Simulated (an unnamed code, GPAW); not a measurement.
# KAg2Te2 (model structure): what the settings do to the optical spectrum, part 2 of 2

How far do the settings move the optical read-outs of KAg2Te2 (model structure)? The cell was made here by substitution or stacking, whether or not such a phase is known. It was built so: All Cu replaced by Ag and Se replaced by Te in the Fmmm structure of KCu2Se2. The cell is first relaxed with the unnamed code.

GPAW 26.7.0; DFT, revPBE, plane-wave PAW (GPAW data sets), scalar-relativistic, RPA, optical limit.

So far. Step 3 (Ground state): There are states at the Fermi level within the smearing, so the occupations stay smeared and the carriers get a Drude term.

## 6. Local-field cutoff, 15 eV (continued)

The runs together. Table of Im ε by photon energy; read off at these points:

| photon energy (eV) | base run | local-field cutoff, 15 eV |
| --- | --- | --- |
| 0.429 | 34.3 | 34.8 |
| 0.500 | 31.2 | 31.4 |
| 0.750 | 13.4 | 13.4 |
| 1.000 | 7.81 | 7.57 |
| 1.250 | 2.90 | 2.76 |
| 1.500 | 1.34 | 1.28 |
| 1.750 | 0.891 | 0.856 |
| 2.000 | 0.556 | 0.547 |
| 2.250 | 0.632 | 0.658 |
| 2.500 | 1.10 | 1.18 |
| 2.750 | 3.29 | 3.55 |
| 3.000 | 3.98 | 4.23 |
| 3.250 | 4.60 | 4.76 |
| 3.500 | 4.97 | 5.16 |
| 3.750 | 3.45 | 3.47 |
| 4.000 | 3.27 | 3.35 |
| 4.250 | 4.87 | 5.01 |
| 4.425 | 5.85 | 5.94 |
| 4.500 | 5.54 | 5.57 |
| 4.750 | 3.70 | 3.75 |
| 5.000 | 4.03 | 4.14 |
| 5.250 | 3.42 | 3.52 |
| 5.500 | 3.59 | 3.71 |
| 5.750 | 3.92 | 4.03 |
| 6.000 | 4.57 | 4.49 |
| 6.250 | 3.55 | 3.58 |
| 6.500 | 3.15 | 3.16 |
| 6.750 | 3.08 | 3.16 |
| 7.000 | 3.06 | 3.16 |
| 7.250 | 3.16 | 3.32 |
| 7.500 | 2.89 | 3.05 |
| 7.750 | 2.96 | 3.17 |
| 8.000 | 2.95 | 3.11 |
| 8.250 | 2.77 | 2.81 |
| 8.500 | 2.51 | 2.45 |
| 8.750 | 2.34 | 2.34 |
| 9.000 | 2.13 | 2.14 |
| 9.250 | 2.14 | 2.17 |
| 9.500 | 2.29 | 2.34 |
| 9.750 | 1.97 | 1.99 |
| 10.000 | 1.83 | 1.83 |
| 10.250 | 1.48 | 1.50 |
| 10.500 | 1.47 | 1.51 |

## 7. Carrier damping, 0.01 eV

The Drude term's damping is changed.

df.py reads:

```python
from gpaw.response.df import DielectricFunction

df = DielectricFunction('full.gpw', frequencies={'type': 'nonlinear', 'domega0': 0.03, 'omega2': 8},
                        ecut=50,
                        eta=0.1,
                        nbands=52,
                        rate=0.01,
                        txt='df.txt')
for direction in ['x']:
    df.get_dielectric_function(xc='RPA', direction=direction, filename=f'df_{direction}.csv')
```

Run with:

```sh
> OMP_NUM_THREADS=1 python df.py
```

What it wrote:

```text
Using integrator: PointIntegrator
NonLinearFrequencyDescriptor(from 0.000 to 69.002 eV, 504 points)
Nonperiodic BCs:  [False False False]
Using integrator: PointIntegrator
NonLinearFrequencyDescriptor(from 0.000 to 69.002 eV, 504 points)
Nonperiodic BCs:  [False False False]
Using integrator: PointIntegrator

Calculating chi0 body with:
    Ground state adapter containing:
    Number of spins: 1
    Number of kpoints: 512
    Number of irreducible kpoints: 95
    Number of completely occupied states: 25
    Number of partially occupied states: 28

[...]
Integral kind: spectral function wings

Calculating drude chi0 with:
    Number of frequency points:504
    Plasma frequency decay rate: 0.01 eV

    Ground state adapter containing:
    Number of spins: 1
    Number of kpoints: 512
    Number of irreducible kpoints: 95
    Number of completely occupied states: 25
    Number of partially occupied states: 28

Symmetries of q_c:
    Direct symmetries (Uq -> q): 8
    Indirect symmetries (TUq -> q): 0
In total 8 allowed symmetries.

95 groups of equivalent kpoints. 81.4453125% reduction.

Integral kind: intraband
Plasma frequency:
[[2.51+0.j 0.  +0.j 0.  -0.j]
 [0.  +0.j 2.5 -0.j 0.  -0.j]
 [0.  -0.j 0.  -0.j 1.66-0.j]]
```

Read-outs, printed or worked out from the files:

```
centre of weight of the strongest loss peak in the window : 1.381 eV
```

The Im ε has structure finer than the step of the table below, so its rows give means over 0.5 eV, whole bins alone (the curve runs from 0.305 to 10.5 eV). Peaks (eV: height): base run 4.38: 7.26, 5.22: 7.82; carrier damping, 0.01 eV 4.38: 7.26, 5.22: 7.82.

The runs together. The Im ε by photon energy; means over each step:

| photon energy (eV) | base run | carrier damping, 0.01 eV |
| --- | --- | --- |
| 1.0 | 2.27 | 1.98 |
| 1.5 | 0.572 | 0.494 |
| 2.0 | 0.414 | 0.381 |
| 2.5 | 1.37 | 1.36 |
| 3.0 | 2.63 | 2.62 |
| 3.5 | 4.14 | 4.13 |
| 4.0 | 4.81 | 4.81 |
| 4.5 | 6.39 | 6.39 |
| 5.0 | 6.54 | 6.53 |
| 5.5 | 6.56 | 6.55 |
| 6.0 | 5.02 | 5.02 |
| 6.5 | 3.71 | 3.71 |
| 7.0 | 3.05 | 3.05 |
| 7.5 | 3.08 | 3.08 |
| 8.0 | 2.71 | 2.71 |
| 8.5 | 2.21 | 2.21 |
| 9.0 | 1.62 | 1.62 |
| 9.5 | 1.27 | 1.27 |
| 10.0 | 1.32 | 1.32 |

## 8. Fewer bands

Transitions reach only as high as the empty bands summed, and the bands left out also lower the static response.

df.py, as its differences from that of step 7:

```diff
@@ -5,4 +5,4 @@
                         eta=0.1,
-                        nbands=52,
-                        rate=0.01,
+                        nbands=36,
+                        rate=0.03,
                         txt='df.txt')
```

Run with:

```sh
> OMP_NUM_THREADS=1 python df.py
```

What it wrote:

```text
Using integrator: PointIntegrator
NonLinearFrequencyDescriptor(from 0.000 to 62.602 eV, 493 points)
Nonperiodic BCs:  [False False False]
Using integrator: PointIntegrator
NonLinearFrequencyDescriptor(from 0.000 to 62.602 eV, 493 points)
Nonperiodic BCs:  [False False False]
Using integrator: PointIntegrator

Calculating chi0 body with:
    Ground state adapter containing:
    Number of spins: 1
    Number of kpoints: 512
    Number of irreducible kpoints: 95
    Number of completely occupied states: 25
    Number of partially occupied states: 28

    Linear response parametrization:
    q_c: [0.0, 0.0, 0.0]
    Number of frequency points: 493
    Planewave cutoff: 50.0
    Number of bands: 36
    Number of planewaves: 121
    Broadening (eta): 0.1

Integrating chi0 body.

Symmetries of q_c:
    Direct symmetries (Uq -> q): 8
    Indirect symmetries (TUq -> q): 0
In total 8 allowed symmetries.

95 groups of equivalent kpoints. 81.4453125% reduction.

Integral kind: spectral function

Calculating chi0 optical extensions with:
    Ground state adapter containing:
    Number of spins: 1
    Number of kpoints: 512
    Number of irreducible kpoints: 95
    Number of completely occupied states: 25
    Number of partially occupied states: 28

    Linear response parametrization:
    Number of frequency points: 493
    Planewave cutoff: 50.0
    Number of bands: 36
    Number of planewaves: 121
    Broadening (eta): 0.1
Integrating chi0 head and wings.

Symmetries of q_c:
    Direct symmetries (Uq -> q): 8
    Indirect symmetries (TUq -> q): 0
In total 8 allowed symmetries.

95 groups of equivalent kpoints. 81.4453125% reduction.

Integral kind: spectral function wings
```

The run was cut off at its time limit.

## 9. Results

What this shows: The carriers' damping of 0.03 eV is typed, not computed; it shapes the response at the lowest energies. Spin-orbit coupling is left out although heavy atoms are present. The curves end at 11 eV, about where the summed bands run out. The cell grew by 16 % in the relaxation, which can come from the guessed start or, where layers or molecules are weakly bound, from the missing dispersion term; a larger cell lowers ε. In this version of GPAW the matrix elements of the optical limit are incomplete, which can lower ε − 1 by up to a tenth where first-row anions or d states rule, and shift it by more in d metals. GPAW's carrier term has the form −ωp²/(ω + i·rate)², which damps like twice the rate and fails at low energy, so the curves leave the lowest energies out. In the base run the sum runs over mesh points 0.18 Å⁻¹ apart with no interpolation, so peaks are partly noise of the mesh, and the Drude plasma energy, a sum over the Fermi surface, isn't converged. Besides steps told in other documents, this task had 1 step that ran out of time; those not told in a step above aren't shown.

[Machine, clock and banner lines and Python warnings are left out of the logs.]

[Logs are printed without paths, hosts, clocks, repeated set-up lines and the standing remarks that a program may print on its own settings, such as how far it seeks lower states.]

[Hosts, paths, dates, database ids (printed as entryN), source tags and the programs' standing remarks are cut or masked in the printed files.]
